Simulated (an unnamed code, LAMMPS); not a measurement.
# Glassy 83P2O5-8BaO-8K2O (mol %) (75 atoms): cost and accuracy of settings

One fixed geometry of glassy 83P2O5-8BaO-8K2O (mol %) (75 atoms) is solved on a ladder of settings. A setting counts as converged where the r.m.s. difference of forces stays under 1 % of the r.m.s. force.

Calculated with the unnamed code; Kohn-Sham DFT, PBE, PAW (set soft_2), plane waves.

Report form: the programs' logs are mostly left out.

### Step 1. Starting point

The cell holds 75 atoms: 20 P, 1 Ba, 2 K and 52 O. Its edges and angles: a = 10.265 Å, b = 10.265 Å, c = 10.265 Å, α = 90.0°, β = 90.0°, γ = 90.0°. 75 atoms (20 P, 1 Ba, 2 K, 52 O) placed at random at 2.53 g/cm³, melted at 4000 K for 10 ps at fixed volume with the Morse and Coulomb pair potential with partial charges (Pedone, Malavasi, Menziani, Cormack and Segre, J. Phys. Chem. B 110, 11780 (2006)). Quenched from 4000 K to 300 K at 20 K/ps and fixed volume, held 10 ps at zero pressure.

Limits known from the start: The quench rate of 20 K/ps is many orders above laboratory rates, so the cell is likely richer in defects and strain than a real sample. The starting topology of bonds comes from the classical model, and needn't be the one that DFT or experiment would give. Only the Γ point is sampled, in a cell whose shortest periodic width is 10 Å. No spin–orbit coupling is included, so levels derived from the heavy atoms are approximate.

### Step 2. How the cell was made

A classical potential makes the cell, at a small fraction of what the same run would cost in DFT.

This step: classical MD, Morse and Coulomb pair potential with partial charges (Pedone, Malavasi, Menziani, Cormack and Segre, J. Phys. Chem. B 110, 11780 (2006)) (LAMMPS 22 Jul 2025 - Update 4).

Contents of in.lmp:

```
# melt-quench of P20Ba1K2O52
units metal
atom_style charge
boundary p p p
region box block 0 10.3002 0 10.3002 0 10.3002
create_box 4 box
mass 1 30.9738   # P
mass 2 137.3270   # Ba
mass 3 39.0983   # K
mass 4 15.9990   # O
create_atoms 1 random 20 576780 NULL overlap 1.5 maxtry 2000
create_atoms 2 random 1 576787 NULL overlap 1.5 maxtry 2000
create_atoms 3 random 2 576794 NULL overlap 1.5 maxtry 2000
create_atoms 4 random 52 576801 NULL overlap 1.5 maxtry 2000
pair_style hybrid/overlay pedone 5.5 coul/long 8.0
pair_coeff * * coul/long
pair_coeff 1 4 pedone 0.831326 2.585833 1.800790 1   # P-O
pair_coeff 2 4 pedone 0.065011 1.547596 3.393410 5   # Ba-O
pair_coeff 3 4 pedone 0.011612 2.062605 3.305308 5   # K-O
pair_coeff 4 4 pedone 0.042395 1.379316 3.618701 22   # O-O
set type 1 charge 3
set type 2 charge 1.2
set type 3 charge 0.6
set type 4 charge -1.2
kspace_style pppm 1.0e-4
neigh_modify delay 0 every 1 check yes
thermo_style custom step time temp pe press density
thermo_modify norm yes
timestep 0.002
thermo 100
min_style cg
minimize 1e-4 1e-4 200 2000
reset_timestep 0
velocity all create 4000 576781 mom yes dist gaussian
# [... 11 lines left out ...]
fix md all nvt temp 4000 300 0.2
run 92500 post no
unfix md
thermo 1666
fix md all npt temp 300 300 0.2 iso 0 0 2
run 5000 post no
unfix md
write_dump all custom glass.dump id type xs ys zs modify sort id
```

Started as:

```sh
lmp -in in.lmp -log none -nocite
```

### Step 3. Plane-wave single point

This run is the reference for what follows, at a cutoff of 420 eV.

Contents of input.yaml:

```yaml
crystal:
  lattice:
    - [10.26485, 0.0, 0.0]
    - [0.0, 10.26485, 0.0]
    - [0.0, 0.0, 10.26485]
  atoms:
    - { symbol: P, position: [0.94714, 0.74086, 0.56353] }
    - { symbol: P, position: [0.69953, 0.16066, 0.76623] }
    - { symbol: P, position: [0.2919, 0.96128, 0.61009] }
    - { symbol: P, position: [0.49632, 0.91135, 0.03265] }
    - { symbol: P, position: [0.69287, 0.62357, 0.66943] }
    - { symbol: P, position: [0.36544, 0.14092, 0.31098] }
    - { symbol: P, position: [0.56378, 0.85567, 0.54885] }
    - { symbol: P, position: [0.1477, 0.65401, 0.94495] }
[... 63 atom lines left out ...]
    - { symbol: O, position: [0.79798, 0.68632, 0.02039] }
    - { symbol: O, position: [0.37365, 0.47121, 0.13365] }
    - { symbol: O, position: [0.82548, 0.08796, 0.726] }
    - { symbol: O, position: [0.1837, 0.35242, 0.55837] }
kpoints:
  mp_grid: { grid: [1, 1, 1] }
hamiltonian:
  xc: pbe
scf:
  occupations: { method: fermi_dirac, width: 0.025 }
output:
  forces: true
  stress: true
  populations: true
  dos:
    method: { smearing: { sigma: 0.08 } }
    de: 0.1
    projected: { site_lists: { Ba: [Ba], K: [K], O: [O], P: [P] } }
  eigenvalues: true
  write_density: true
  write_potential: true
  volumetric_format: npy
```

Started as:

```sh
dft run input.yaml --threads 4 --pin off --max-ram 8192MiB --backend cpu --events-out ev --progress --plain --runs-dir out
```

Wall time 32 s (4 threads of Arm Neoverse N1, shared host); peak memory 1.3 GiB; 1.9 min of CPU time.

The program notes that the exchange-correlation potential is rough where the density is thin.

Read from the output:

```
free energy                                      : -53654.8595 eV
free energy per atom                             : -715.3981 eV/atom
SCF cycles                                       : 10
pressure                                         : 2.579 GPa
r.m.s. force component                           : 1.477 eV/Å
longest force                                    : 6.169 eV/Å
Fermi energy                                     : 4.877 eV
gap (highest filled to lowest empty level) : 1.73 eV
spilling of the projection                       : 0.01778
```

The r.m.s. force component of 1.5 eV/Å and the pressure of 2.6 GPa set the scale for the differences below.

### Step 4. Own harder PAW set (930 eV)

Another set of potentials is tried, to see how much of the result hangs on them. Both sets freeze the same number of core electrons. Besides, the cutoff goes from 420 to 930 eV.

This step: Kohn-Sham DFT, PBE, PAW (dft set), plane waves (unnamed code).

input.yaml, the sections that differ from step 3:

```yaml
hamiltonian:
  xc: pbe
  pseudopotentials: { kind: paw, source: dft }
output:
  forces: true
  stress: true
  populations: true
  dos:
    method: { smearing: { sigma: 0.1 } }
    de: 0.1
    projected: { site_lists: { Ba: [Ba], K: [K], O: [O], P: [P] } }
  eigenvalues: true
# crystal, kpoints, scf: as in step 3
```

The job ended after 1.7 min (4 threads; peak memory 3.9 GiB; 6.5 min of CPU time).

Keys that differ from the reference: hamiltonian.pseudopotentials.kind = "paw" and hamiltonian.pseudopotentials.source = "dft".

Forces differ from the reference by 9.0 meV/Å r.m.s., 0.61 % of their size; the pressure by -0.034 GPa and the gap by -0.011 eV. It took 1.7 min and 13 cycles; the reference's time can't be set against it, since the two runs asked for unlike analyses.

### Step 5. Functional PBEsol

PBEsol restores the gradient expansion of exchange for slowly varying densities and usually gives shorter bonds in solids than PBE.

This step: Kohn-Sham DFT, PBEsol, PAW (set soft_2), plane waves (unnamed code).

Edit input.yaml of step 4 so:

```diff
@@ -10,4 +10,3 @@
 hamiltonian:
-  xc: pbe
-  pseudopotentials: { kind: paw, source: dft }
+  xc: pbesol
 scf:
@@ -19,3 +18,3 @@
   dos:
-    method: { smearing: { sigma: 0.1 } }
+    method: { smearing: { sigma: 0.08 } }
     de: 0.1
```

The job ended after 28 s (4 threads; peak memory 1.3 GiB; 1.7 min of CPU time).

Forces differ from the reference by 87 meV/Å r.m.s., 5.9 % of their size; the pressure by -2.7 GPa and the gap by +0.011 eV.

### Step 6. Functional HSE06

HSE06 mixes in a quarter of exact exchange at short range, which counters self-interaction, at a higher cost.

This step: Kohn-Sham DFT, HSE06, PAW (set soft_2), plane waves (unnamed code).

input.yaml, the sections that differ from step 5:

```yaml
hamiltonian:
  xc: hse06
output:
  forces: true
  stress: true
  populations: intrinsic
  dos:
    method: { smearing: { sigma: 0.15 } }
    de: 0.1
    projected: { site_lists: { Ba: [Ba], K: [K], O: [O], P: [P] } }
  eigenvalues: true
# crystal, kpoints, scf: as in step 5
```

Elapsed: 6.4 min, on 4 threads; peak memory 2.9 GiB; 23 min of CPU time.

The program notes that the exchange threshold is loose for the stress and the SCF threshold is loose for the stress.

Forces differ from the reference by 351 meV/Å r.m.s., 24 % of their size; the pressure by -5.9 GPa and the gap by +1.8 eV. It took 6.4 min and 17 cycles; the reference's time can't be set against it, since the two runs asked for unlike analyses.

The run gave:

* free energy: -53664.1743 eV
* free energy per atom: -715.5223 eV/atom
* SCF cycles: 17
* pressure: -3.277 GPa
* r.m.s. force component: 1.559 eV/Å
* longest force: 6.501 eV/Å
* Fermi energy: 4.577 eV
* gap (highest filled to lowest empty level): 3.48 eV

Length of the force by element:

```
element  coordination  atoms  mean length of the force (eV/Å)  spread  least   most
     Ba           all      1                            0.934       0  0.934  0.934
      K           all      2                            0.712   0.417  0.295   1.13
      O           all     52                             1.92   0.776  0.368   4.33
      P           all     20                             3.77    1.35   1.67   6.50
```

Intrinsic-atomic-orbital charges by element:

```
element  coordination  atoms  mean charge (e)  spread  least    most
     Ba           all      1             1.86       0   1.86    1.86
      K           all      2            0.825  0.0113  0.813   0.836
      O           all     52            -0.94  0.0633  -1.09  -0.862
      P           all     20             2.27  0.0339   2.21    2.33
```

Density of states as counts of states in windows of 1 eV (from the Fermi level), total and the larger projections:

```
from (eV)  to (eV)  total   O p  P p  O s
      -18      -17    7.1   4.1  0.9  0.8
      -17      -16    6.0   3.6  0.9  0.6
      -16      -15   14.8   5.1  1.3  0.7
      -15      -14   21.6   7.0  2.1  0.6
      -14      -13   15.4  10.7  3.8  0.3
      -13      -12    7.9   5.5  2.1  0.1
      -12      -11    2.7   1.9  0.4  0.2
      -11      -10    6.0   4.6  0.6  0.5
      -10       -9   26.3  21.5  2.2  1.9
       -9       -8   33.9  28.5  2.2  2.0
       -8       -7   39.7  34.6  1.7  1.9
       -7       -6   35.5  31.6  1.2  1.6
       -6       -5   34.2  31.0  1.2  0.9
       -5       -4   35.9  33.0  1.4  0.5
       -4       -3   29.3  27.4  1.0  0.2
       -3       -2    9.9   9.4  0.2  0.0
       -2       -1    3.2   3.0  0.1  0.0
       -1        1    0.0   0.0  0.0  0.0
        1        2    2.0   0.3  0.2  0.4
        2        3    2.0   0.2  0.3  0.4
        3        4   11.1   0.9  1.5  1.2
        4        5   15.0   1.3  3.1  1.6
```

Between -26 and -18 eV lie 74 more states.

The stored curve holds about 403 of the 440 electrons; the rest, give or take the few that broadening carries across the Fermi level, lie in deeper levels below its range.

The levels nearest the highest filled one (over half full), pooled over k-points and spins:

```
level less the highest filled one (eV)  occupation
                                 -1.04           2
                                -0.911           2
                                -0.464           2
                                -0.392           2
                                -0.221           2
                                     0           2
                                  3.48           0
                                  4.41           0
                                  5.04           0
                                  5.13           0
                                  5.33           0
                                  5.59           0
```

### Step 7. Cutoff 250 eV

The basis is cut, and this run measures the price in accuracy. It goes from 420 to 250 eV.

This step: Kohn-Sham DFT, PBE, PAW (set soft_2), plane waves (unnamed code).

Edit input.yaml of step 6 so:

```diff
@@ -10,3 +10,3 @@
 hamiltonian:
-  xc: hse06
+  xc: pbe
 scf:
@@ -16,3 +16,3 @@
   stress: true
-  populations: intrinsic
+  populations: true
   dos:
@@ -22 +22,3 @@
   eigenvalues: true
+basis:
+  ecutwfc: "250 eV"
```

Wall time 18 s (4 threads); peak memory 0.76 GiB; 55 s of CPU time.

The program notes that the cutoff lies under the one recommended for these potentials.

Forces differ from the reference by 236 meV/Å r.m.s., 16 % of their size, far over a tolerance of 1 %; the energy by +1336 meV/atom, the pressure by +3.6 GPa and the gap by -0.024 eV. The setting is coarser than the default on purpose.

### Step 8. Dispersion D3(BJ)+ATM

Semilocal functionals miss long-range dispersion, so a term for it is added. Such a term doesn't depend on the density, so the levels stay.

This step: Kohn-Sham DFT, PBE+D3(BJ) with three-body term, PAW (set soft_2), plane waves (unnamed code).

input.yaml, the sections that differ from step 7:

```yaml
hamiltonian:
  xc: pbe
  dispersion: d3bjatm
output:
  forces: true
  stress: true
  populations: intrinsic
  dos:
    method: { smearing: { sigma: 0.1 } }
    de: 0.1
    projected: { site_lists: { Ba: [Ba], K: [K], O: [O], P: [P] } }
  eigenvalues: true
# crystal, kpoints, scf: as in step 7
# basis: removed
```

The job ended after 31 s (4 threads; peak memory 1.3 GiB; 1.8 min of CPU time).

Forces differ from the reference by 13 meV/Å r.m.s., 0.90 % of their size; the pressure by -1.4 GPa.

### Step 9. Cutoff 500 eV

The basis is enlarged, to see how much basis error the reference still holds. It goes from 420 to 500 eV.

This step: Kohn-Sham DFT, PBE, PAW (set soft_2), plane waves (unnamed code).

input.yaml, the sections that differ from step 8:

```yaml
hamiltonian:
  xc: pbe
output:
  forces: true
  stress: true
  populations: true
  dos:
    method: { smearing: { sigma: 0.08 } }
    de: 0.1
    projected: { site_lists: { Ba: [Ba], K: [K], O: [O], P: [P] } }
  eigenvalues: true
basis:
  ecutwfc: "500 eV"
# crystal, kpoints, scf: as in step 8
```

The job ended after 36 s (4 threads; peak memory 1.5 GiB).

Forces differ from the reference by 0.99 meV/Å r.m.s., 0.067 % of their size, well within a tolerance of 1 %; the energy by -3.5 meV/atom.

### Step 10. A changed input

The input is spoilt on purpose; the run shows how that looks.

This step: Kohn-Sham DFT, PBE, PAW (set soft_2), localised support functions (medium) (unnamed code).

input.yaml, the sections that differ from step 9:

```yaml
scf:
  occupations: { method: fermi_dirac, width: 0.025 }
  eigensolver: { kind: { support_functions: { accuracy: medium, radius: 2.0 } } }
  max_iter: 50
output:
  forces: true
# crystal, kpoints, hamiltonian: as in step 9
# basis: removed
```

It took 12 s on 4 threads; peak memory 0.32 GiB.

The program refuses radii under 3.51 Å for these atoms at this level.

### Step 11. Other settings

Changed here: basis.xc_grid = 4, crystal.symmetry.detect = false and scf.mixing.preconditioner = "kerker".

This step: Kohn-Sham DFT, PBE, PAW (set soft_2), plane waves (unnamed code).

Contents of input.yaml:

```yaml
crystal:
  lattice:
    - [10.26485, 0.0, 0.0]
    - [0.0, 10.26485, 0.0]
    - [0.0, 0.0, 10.26485]
  atoms:
    [... the 75 atom lines of step 3 ...]
  symmetry: { detect: false }
kpoints:
  mp_grid: { grid: [1, 1, 1] }
hamiltonian:
  xc: pbe
scf:
  occupations: { method: fermi_dirac, width: 0.025 }
  mixing: { preconditioner: kerker }
output:
  forces: true
  stress: true
  populations: true
  dos:
    method: { smearing: { sigma: 0.15 } }
    de: 0.1
    projected: { site_lists: { Ba: [Ba], K: [K], O: [O], P: [P] } }
  eigenvalues: true
basis:
  xc_grid: 4
```

Run time: 49 s. Hardware: 4 threads; peak memory 1.9 GiB; 2.8 min of CPU time.

Forces differ from the reference by 0.061 meV/Å r.m.s., 0.0042 % of their size, well within a tolerance of 1 %. It took 49 s and 20 cycles; the reference's time can't be set against it, since the two runs asked for unlike analyses.

### Step 12. Cost against change

Each row is set against the plane-wave reference (Kohn-Sham DFT, PBE, PAW (set soft_2), plane waves; r.m.s. force component 1.48 eV/Å). Energies are set beside the reference only for runs with its functional, potentials and electron count. The program adds a Pulay correction for the finite basis to its stress, so pressure follows the cutoff otherwise than in a code without one. Times are for 4 threads of Arm Neoverse N1, shared host. The reference's time includes grids, which some other runs skip.

```
                                                                                        run  Δ force, r.m.s. (meV/Å)  share of r.m.s. force (%)  Δ energy (meV/atom)  Δ pressure (GPa)  Δ gap (eV)  cycles     time  host memory (GiB)
                                                                                  reference                        -                          -                    -                 -           -      10     32 s                1.3
                                                                own harder PAW set (930 eV)                     9.04                      0.612                    -           -0.0339     -0.0112      13  1.7 min                3.9
                                                                          functional PBEsol                     86.9                       5.88                    -             -2.74      0.0111      10     28 s                1.3
                                                                           functional HSE06                      351                       23.8                    -             -5.86        1.75      17  6.4 min                2.9
                                                                              cutoff 250 eV                      236                       16.0                 1336              3.60     -0.0241      11     18 s               0.76
                                                                      dispersion D3(BJ)+ATM                     13.3                      0.899                    -             -1.43           0      10     31 s                1.3
                                                                              cutoff 500 eV                    0.989                      0.067                -3.46            0.0174      9.0e-4      10     36 s                1.5
basis.xc_grid = 4, crystal.symmetry.detect = false and scf.mixing.preconditioner = "kerker"                    0.061                     0.0042                    -                 0     -1.0e-4      20     49 s                1.9
```

(Continued in part 2 of 2.)

[Logs are printed without paths, hosts, clocks, repeated set-up lines and the standing remarks that a program may print on its own settings, such as how far it seeks lower states.]

[Hosts, paths, dates, database ids (printed as entryN), source tags and the programs' standing remarks are cut or masked in the printed files.]
